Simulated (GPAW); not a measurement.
## CsSnBr3 (Pm-3m): G0W0 on several meshes in GPAW

Wanted: mesh dependence and cost of G0W0 for CsSnBr3 (Pm-3m).

Calculated with GPAW 26.7.0; PBE and many-body steps on it, plane waves.

## 1. The starting structure

It takes space group Pm-3m (No. 221, cubic). Conventional cell: a = 5.839 Å, b = 5.839 Å, c = 5.839 Å, α = 90.00°, β = 90.00°, γ = 90.00°. Nearest to Cs lie 12 Br at 4.13 Å. Nearest to Sn lie 6 Br at 2.92 Å. Nearest to Br lie 2 Sn at 2.92 Å and 4 Cs at 4.13 Å. Farther neighbours and most contacts between anions are not listed.

Structure file:

```xyz
5
Lattice="5.8390 0.0000 0.0000 0.0000 5.8390 0.0000 0.0000 0.0000 5.8390" Properties=species:S:1:pos:R:3 pbc="T T T"
Cs    0.0000    0.0000    0.0000
Sn    2.9195    2.9195    2.9195
Br    2.9195    0.0000    2.9195
Br    2.9195    2.9195    0.0000
Br    0.0000    2.9195    2.9195
```

The cell and positions are those that the Materials Project relaxed with its own functionals (PBE, PBE+U or r2SCAN), kept fixed. Spin-orbit coupling is left out unless a step names it.

## 2. Empty states on the mesh, 4×4×4 mesh, 924 bands

This step: GPAW 26.7.0; DFT, PBE, plane waves, PAW.

The sums over transitions need many empty states on a uniform mesh; this step solves for them.

run.py reads:

```python
import json
import numpy as np
from gpaw.mpi import world
from gpaw import GPAW

calc = GPAW('gs.gpw').fixed_density(kpts={'size': (4, 4, 4), 'gamma': True},
    parallel={'domain': 1, 'band': 1},
    txt='nscf.txt')
calc.diagonalize_full_hamiltonian(nbands=924)
calc.write('full.gpw', mode='all')
res = {}
kpts = calc.get_ibz_k_points()
res['kpts'] = kpts
res['eigenvalues'] = [calc.get_eigenvalues(kpt=k) for k in range(len(kpts))]
res['n_electrons'] = calc.get_number_of_electrons()

if world.rank == 0:
    with open('result.json', 'w') as f:
        json.dump(res, f, default=lambda x: x.tolist())
```

Started as:

```bash
mpirun -n 4 gpaw python run.py
```

Numbers of over 12 decimals in the logs are rounded to 6 here.

The program printed:

```text
Diagonalizing LCAO Hamiltonian
Converting LCAO to pw mode
convergence criteria:
- Maximum integral of absolute [eigenst]ate change: 4e-08 eV^2 / valence electron
maximum number of iterations: 100

SCF iterations
|iter     |     time |      energy | eigst |  dens |
|iter:   1|  |             | +0.96 |       |
|iter:   2|  |             | -0.11 |       |
|iter:   3|  |             | -0.88 |       |
[...]
|iter:  17|  |             | -7.05 |       |
|iter:  18|  |             | -7.25 |       |
|iter:  19|  |             | -7.53c|       |
SCF steps: 19
  __  _  _
 | _ |_)|_||  |
 |__||  | ||/\| - 26.7.0

Input parameters:
  mode=PW(ecut=450.000000),
  convergence={'density': 1e-06, 'bands': -3},
  gpts=array([30, 30, 30]),
  kpts=MonkhorstPack(size=(4, 4, 4), gamma=True),
  maxiter=100,
  nbands=30,
  occupations=Occupations(name='fermi-dirac', width=0.001, fixmagmom=False),
  parallel={'domain': 1, 'band': 1},
  xc=XC(name='PBE')
Matrix size: 4385x4385
# Writing to full.gpw (mode='all')
  [... matrices ...]

timing:  # [seconds]
  Total: 240.521  # ━━━━━━━━━━━━━━━━━━━━━━━━━━━━━━━━━━━━━━━━━━━━━━━━━━━━━━━━━
```

It took 4.2 min on 4 MPI ranks of Arm Neoverse V1, shared host; peak memory 7.2 GiB; 17 min of CPU time.

This step gave:

```yaml
gap: 0.4823 eV
k_of_the_valence_top: 0.5, 0.5, 0.5
k_of_the_conduction_bottom: 0.5, 0.5, 0.5
least_direct_gap: 0.4823 eV
k_points_computed: 10
lowest_point_of_the_top_converged_band_above_the_valence_top: 150.7037 eV
```

On this mesh the gap is 0.482 eV.

## 3. 4×4×4

Now the one-shot GW correction: screening in the RPA, then the self-energy of the levels asked for.

This step: G0W0 on PBE, plane waves, PAW.

run.py reads:

```python
import json
import numpy as np
from gpaw.mpi import world
from gpaw.response.g0w0 import G0W0

gw = G0W0('full.gpw',
    filename='gw',
    kpts=[0, 9],
    bands=(20, 24),
    ecut=96,
    nbands=425,
    integrate_gamma='WS',
    ppa=True)
gw.calculate()
res = {mode: {k: v for k, v in r.items() if k != 'sigma_eskwn'}
       for mode, r in gw.all_results.items()}

if world.rank == 0:
    with open('result.json', 'w') as f:
        json.dump(res, f, default=lambda x: x.tolist())
```

Started as:

```bash
mpirun -n 4 gpaw python run.py
```

The program printed:

```text
Using integrator: PointIntegrator
FrequencyGridDescriptor(from 0.000+0.000j to 0.000+27.211j eV, 2 points)
Nonperiodic BCs:  [False False False]
Using integrator: PointIntegrator
FrequencyGridDescriptor(from 0.000+0.000j to 0.000+27.211j eV, 2 points)
Nonperiodic BCs:  [False False False]
  ___  _ _ _
 |   || | | |
 | | || | | |
 |__ ||_____|
 |___|

BZ k-points: Symmetries present (total): 48

  [... matrices ...]
64 k-points: 4 x 4 x 4 Monkhorst-Pack grid + [1/8,1/8,1/8]
10 k-points in the irreducible part of the Brillouin zone
       k-points in crystal coordinates                weights
   0:     0.00000000    0.00000000    0.00000000          1/64
   1:     0.25000000    0.00000000    0.00000000          6/64
   2:     0.25000000    0.25000000    0.00000000         12/64
   3:     0.25000000    0.25000000    0.25000000          8/64
   4:     0.50000000    0.00000000    0.00000000          3/64
   5:     0.50000000    0.25000000    0.00000000         12/64
   6:     0.50000000    0.25000000    0.25000000         12/64
   7:     0.50000000    0.50000000    0.00000000          3/64
   8:     0.50000000    0.50000000    0.25000000          6/64
   9:     0.50000000    0.50000000    0.50000000          1/64

Distributing spins, k-points and bands (1 x 2 x 4) over 4 processes
Number of blocks: 1

Quasi particle states:
k-points (IBZ indices): [0, 9]
Band range: (20, 24)
  [... matrices ...]
Computational parameters:
Plane wave cut-off: 96 eV
Number of bands: 425
Coulomb cutoff: None
Broadening: 0.1 eV

fxc modes: GW
Kernel: RPA
Using Godby-Needs plasmon-pole approximation:
  Fitting energy: i*E0, E0 = 1.000 Hartree
Summing all q:

Calculating screened Coulomb potential
No Coulomb truncation
FrequencyGridDescriptor(from 0.000+0.000j to 0.000+27.211j eV, 2 points)
Removing empty qpoint cache files...

Calculating chi0 body with:
    Ground state adapter containing:
    Number of spins: 1
    Number of kpoints: 64
    Number of irreducible kpoints: 10
    Number of completely occupied states: 22
    Number of partially occupied states: 22
    Occupied states memory: 9.063720703125 M / cpu

    Linear response parametrization:
    q_c: [0.0, 0.0, 0.0]
    Number of frequency points: 2
    Planewave cutoff: 96.0
    Number of bands: 425
    Number of planewaves: 437
    Broadening (eta): 1e-06
    comm.size: 4
    kncomm.size: 4
    blockcomm.size: 1

    Memory estimate of potentially large arrays:
        chi0_wGG: 5.827911 M / cpu
Integrating chi0 body.

Symmetries of q_c:
    Direct symmetries (Uq -> q): 48
    Indirect symmetries (TUq -> q): 0
In total 48 allowed symmetries.

  [... matrices ...]
10 groups of equivalent kpoints. 84.375% reduction.

Integral kind: response function
Integrating chi0 head and wings.

Symmetries of q_c:
    Direct symmetries (Uq -> q): 48
    Indirect symmetries (TUq -> q): 0
In total 48 allowed symmetries.

  [... matrices ...]
10 groups of equivalent kpoints. 84.375% reduction.

Integral kind: response function wings

Calculating chi0 body with:
    Ground state adapter containing:
    Number of spins: 1
    Number of kpoints: 64
    Number of irreducible kpoints: 10
    Number of completely occupied states: 22
    Number of partially occupied states: 22
    Occupied states memory: 9.063720703125 M / cpu

[... the further q-points ...]

Results:
f:      Occupation numbers
eps:     KS-eigenvalues [eV]
vxc:     KS vxc [eV]
exx:     Exact exchange [eV]
sigma:   Self-energies [eV]
dsigma:  Self-energy derivatives
Z:       Renormalization factors
qp:      QP-energies [eV]

k-point 0 (0): (0.000, 0.000, 0.000)                GW
band       f     eps     vxc     exx   sigma  dsigma       Z      qp
                                                                   GW
  20   1.000   0.483 -15.460 -19.256   2.549  -0.292   0.774  -0.482
  21   1.000   0.483 -15.460 -19.256   2.549  -0.292   0.774  -0.482
  22   0.000   5.605  -7.272  -3.760  -3.372  -0.191   0.840   5.723
  23   0.000   6.643  -7.074  -3.428  -3.340  -0.188   0.842   6.901

k-point 1 (9): (0.500, 0.500, 0.500)                GW
band       f     eps     vxc     exx   sigma  dsigma       Z      qp
                                                                   GW
  20   1.000   0.852 -15.808 -19.580   2.529  -0.288   0.776  -0.113
  21   1.000   3.360 -17.325 -17.963   0.429  -0.263   0.792   3.194
  22   0.000   3.842 -11.559  -8.019  -3.243  -0.247   0.802   4.080
  23   0.000   3.842 -11.559  -8.019  -3.243  -0.247   0.802   4.080
```

Wall time 10 min (4 MPI ranks); peak memory 3 GiB.

Numbers from this step:

| Item | Value |
| --- | --- |
| G0W0 gap on the points computed | 0.8859 eV |
| least direct G0W0 gap on the computed points | 0.8859 eV |
| Z at the valence top | 0.7919 |
| Z at the conduction bottom | 0.8019 |
| starting gap on the mesh | 0.4823 eV |
| k of the valence top | 0.5, 0.5, 0.5 |
| k of the conduction bottom | 0.5, 0.5, 0.5 |

The gap on the mesh goes from 0.48 eV to 0.89 eV, a correction of +0.40 eV.

## 4. Empty states on the mesh, 2×2×2 mesh, 435 bands

This step: DFT, PBE, plane waves, PAW.

run.py reads:

```python
import json
import numpy as np
from gpaw.mpi import world
from gpaw import GPAW

calc = GPAW('gs.gpw').fixed_density(kpts={'size': (2, 2, 2), 'gamma': True},
    parallel={'domain': 1, 'band': 1},
    txt='nscf.txt')
calc.diagonalize_full_hamiltonian(nbands=435)
calc.write('full.gpw', mode='all')
res = {}
kpts = calc.get_ibz_k_points()
res['kpts'] = kpts
res['eigenvalues'] = [calc.get_eigenvalues(kpt=k) for k in range(len(kpts))]
res['n_electrons'] = calc.get_number_of_electrons()

if world.rank == 0:
    with open('result.json', 'w') as f:
        json.dump(res, f, default=lambda x: x.tolist())
```

Started as:

```bash
mpirun -n 4 gpaw python run.py
```

The program printed:

```text
Diagonalizing LCAO Hamiltonian
Converting LCAO to pw mode
convergence criteria:
- Maximum integral of absolute [eigenst]ate change: 4e-08 eV^2 / valence electron
maximum number of iterations: 100

SCF iterations
|iter     |     time |      energy | eigst |  dens |
|iter:   1|  |             | +0.92 |       |
|iter:   2|  |             | -0.49 |       |
|iter:   3|  |             | -0.76 |       |
[...]
|iter:  12|  |             | -6.63 |       |
|iter:  13|  |             | -6.99 |       |
|iter:  14|  |             | -7.48c|       |
SCF steps: 14
  __  _  _
 | _ |_)|_||  |
 |__||  | ||/\| - 26.7.0

Input parameters:
  mode=PW(ecut=450.000000),
  convergence={'density': 1e-06, 'bands': -3},
  gpts=array([30, 30, 30]),
  kpts=MonkhorstPack(size=(2, 2, 2), gamma=True),
  maxiter=100,
  nbands=30,
  occupations=Occupations(name='fermi-dirac', width=0.001, fixmagmom=False),
  parallel={'domain': 1, 'band': 1},
  xc=XC(name='PBE')
Matrix size: 4385x4385
# Writing to full.gpw (mode='all')
  [... matrices ...]

timing:  # [seconds]
  Total: 72.505  # ━━━━━━━━━━━━━━━━━━━━━━━━━━━━━━━━━━━━━━━━━━━━━━━━━━━━━━━━━━
```

Elapsed: 78 s, on 4 MPI ranks; peak memory 5.5 GiB.

Numbers from this step:

```
gap                                                           : 0.4823 eV
k of the valence top                                          : 0.5, 0.5, 0.5
k of the conduction bottom                                    : 0.5, 0.5, 0.5
least direct gap                                              : 0.4823 eV
k points computed                                             : 4
lowest point of the top converged band, above the valence top : 86.9344 eV
```

On this mesh the gap is 0.482 eV.

## 5. 2×2×2

This step: G0W0 on PBE, plane waves, PAW.

run.py reads:

```python
import json
import numpy as np
from gpaw.mpi import world
from gpaw.response.g0w0 import G0W0

gw = G0W0('full.gpw',
    filename='gw',
    kpts=[0, 3],
    bands=(20, 24),
    ecut=96,
    nbands=425,
    integrate_gamma='WS',
    ppa=True)
gw.calculate()
res = {mode: {k: v for k, v in r.items() if k != 'sigma_eskwn'}
       for mode, r in gw.all_results.items()}

if world.rank == 0:
    with open('result.json', 'w') as f:
        json.dump(res, f, default=lambda x: x.tolist())
```

Started as:

```bash
mpirun -n 4 gpaw python run.py
```

The program printed:

```text
Using integrator: PointIntegrator
FrequencyGridDescriptor(from 0.000+0.000j to 0.000+27.211j eV, 2 points)
Nonperiodic BCs:  [False False False]
Using integrator: PointIntegrator
FrequencyGridDescriptor(from 0.000+0.000j to 0.000+27.211j eV, 2 points)
Nonperiodic BCs:  [False False False]
  ___  _ _ _
 |   || | | |
 | | || | | |
 |__ ||_____|
 |___|

BZ k-points: Symmetries present (total): 48

  [... matrices ...]
8 k-points: 2 x 2 x 2 Monkhorst-Pack grid + [1/4,1/4,1/4]
4 k-points in the irreducible part of the Brillouin zone
       k-points in crystal coordinates                weights
   0:     0.00000000    0.00000000    0.00000000          1/8
   1:     0.50000000    0.00000000    0.00000000          3/8
   2:     0.50000000    0.50000000    0.00000000          3/8
   3:     0.50000000    0.50000000    0.50000000          1/8

Distributing spins, k-points and bands (1 x 2 x 4) over 4 processes
Number of blocks: 1

Quasi particle states:
k-points (IBZ indices): [0, 3]
Band range: (20, 24)
  [... matrices ...]
Computational parameters:
Plane wave cut-off: 96 eV
Number of bands: 425
Coulomb cutoff: None
Broadening: 0.1 eV

fxc modes: GW
Kernel: RPA
Using Godby-Needs plasmon-pole approximation:
  Fitting energy: i*E0, E0 = 1.000 Hartree
Summing all q:

Calculating screened Coulomb potential
No Coulomb truncation
FrequencyGridDescriptor(from 0.000+0.000j to 0.000+27.211j eV, 2 points)
Removing empty qpoint cache files...

Calculating chi0 body with:
    Ground state adapter containing:
    Number of spins: 1
    Number of kpoints: 8
    Number of irreducible kpoints: 4
    Number of completely occupied states: 22
    Number of partially occupied states: 22
    Occupied states memory: 9.063720703125 M / cpu

    Linear response parametrization:
    q_c: [0.0, 0.0, 0.0]
    Number of frequency points: 2
    Planewave cutoff: 96.0
    Number of bands: 425
    Number of planewaves: 437
    Broadening (eta): 1e-06
    comm.size: 4
    kncomm.size: 4
    blockcomm.size: 1

    Memory estimate of potentially large arrays:
        chi0_wGG: 5.827911 M / cpu
Integrating chi0 body.

Symmetries of q_c:
    Direct symmetries (Uq -> q): 48
    Indirect symmetries (TUq -> q): 0
In total 48 allowed symmetries.

  [... matrices ...]
4 groups of equivalent kpoints. 50.0% reduction.

Integral kind: response function
Integrating chi0 head and wings.

Symmetries of q_c:
    Direct symmetries (Uq -> q): 48
    Indirect symmetries (TUq -> q): 0
In total 48 allowed symmetries.

  [... matrices ...]
4 groups of equivalent kpoints. 50.0% reduction.

Integral kind: response function wings

Calculating chi0 body with:
    Ground state adapter containing:
    Number of spins: 1
    Number of kpoints: 8
    Number of irreducible kpoints: 4
    Number of completely occupied states: 22
    Number of partially occupied states: 22
    Occupied states memory: 9.063720703125 M / cpu

    Linear response parametrization:
[... the further q-points ...]

Results:
f:      Occupation numbers
eps:     KS-eigenvalues [eV]
vxc:     KS vxc [eV]
exx:     Exact exchange [eV]
sigma:   Self-energies [eV]
dsigma:  Self-energy derivatives
Z:       Renormalization factors
qp:      QP-energies [eV]

k-point 0 (0): (0.000, 0.000, 0.000)                GW
band       f     eps     vxc     exx   sigma  dsigma       Z      qp
                                                                   GW
  20   1.000   0.483 -15.460 -19.276   2.644  -0.290   0.775  -0.425
  21   1.000   0.483 -15.460 -19.276   2.644  -0.290   0.775  -0.425
  22   0.000   5.605  -7.272  -3.736  -3.569  -0.199   0.834   5.577
[...]
k-point 1 (3): (0.500, 0.500, 0.500)                GW
band       f     eps     vxc     exx   sigma  dsigma       Z      qp
                                                                   GW
[...]
22   0.000   3.842 -11.559  -7.541  -3.606  -0.249   0.800   4.172
  23   0.000   3.842 -11.559  -7.541  -3.606  -0.249   0.800   4.172
```

It took 77 s on 4 MPI ranks; peak memory 2.4 GiB.

Numbers from this step:

| Quantity | Value |
| --- | --- |
| G0W0 gap on the points computed | 1.159 eV |
| least direct G0W0 gap on the computed points | 1.159 eV |
| Z at the valence top | 0.7889 |
| Z at the conduction bottom | 0.8005 |
| starting gap on the mesh | 0.4823 eV |
| k of the valence top | 0.5, 0.5, 0.5 |
| k of the conduction bottom | 0.5, 0.5, 0.5 |

Against G0W0 in GPAW (4×4×4 mesh, 425 bands, screening to 96 eV, Godby-Needs plasmon pole), the gap moves by +0.274 eV.

## 6. Side by side

Times are wall times on 4 MPI ranks of Arm Neoverse V1, shared host, good to a factor of about two.

| run | mesh | bands | screening cutoff (eV) | DFT gap (eV) | gap on the mesh (eV) | direct (eV) | time |
| --- | --- | --- | --- | --- | --- | --- | --- |
| 4×4×4 | 4×4×4 | 425 | 96 | 0.482 | 0.886 | 0.886 | 10 min |
| 2×2×2 | 2×2×2 | 425 | 96 | 0.482 | 1.159 | 1.159 | 77 s |

## 7. Results

| Item | Value |
| --- | --- |
| 4×4×4 | 0.886 eV |
| 2×2×2 | 1.159 eV |
| known limits | not at the basis limit; no spin-orbit coupling; coarse k mesh |

In words: 2×2×2: +0.274 eV against 4×4×4. Bands and cutoff are finite, so the gap is not at the basis limit. The miss can reach some tenths of an eV and take either sign; the mesh is an error of its own. These stock PAW sets were not made for GW; the filled d or f shell of Br lies in the frozen core, which bears on start and correction. In the G0W0 runs levels were corrected at 2 k points alone, so a gap called «on the mesh» is the least over those, and an edge elsewhere would be missed. The 4×4×4 mesh is coarse for this cell, which bears on the long-range parts of exchange and screening. This is the ideal cubic cell; many perovskites, halides above all, are cubic only on average, and local tilts or off-centring can widen the gap. The many-body steps are scalar-relativistic: spin-orbit coupling is not in them.

[Paths, hosts, dates, memory and timing lines, banners, echoed tables and standing remarks are left out of the program output.]

[Logs are printed without paths, hosts, clocks, repeated set-up lines and the standing remarks that a program may print on its own settings, such as how far it seeks lower states.]

[Runs of the session that timed out or met a known fault of the program may be left out.]

[Hosts, paths, dates, database ids (printed as entryN), source tags and the programs' standing remarks are cut or masked in the printed files.]
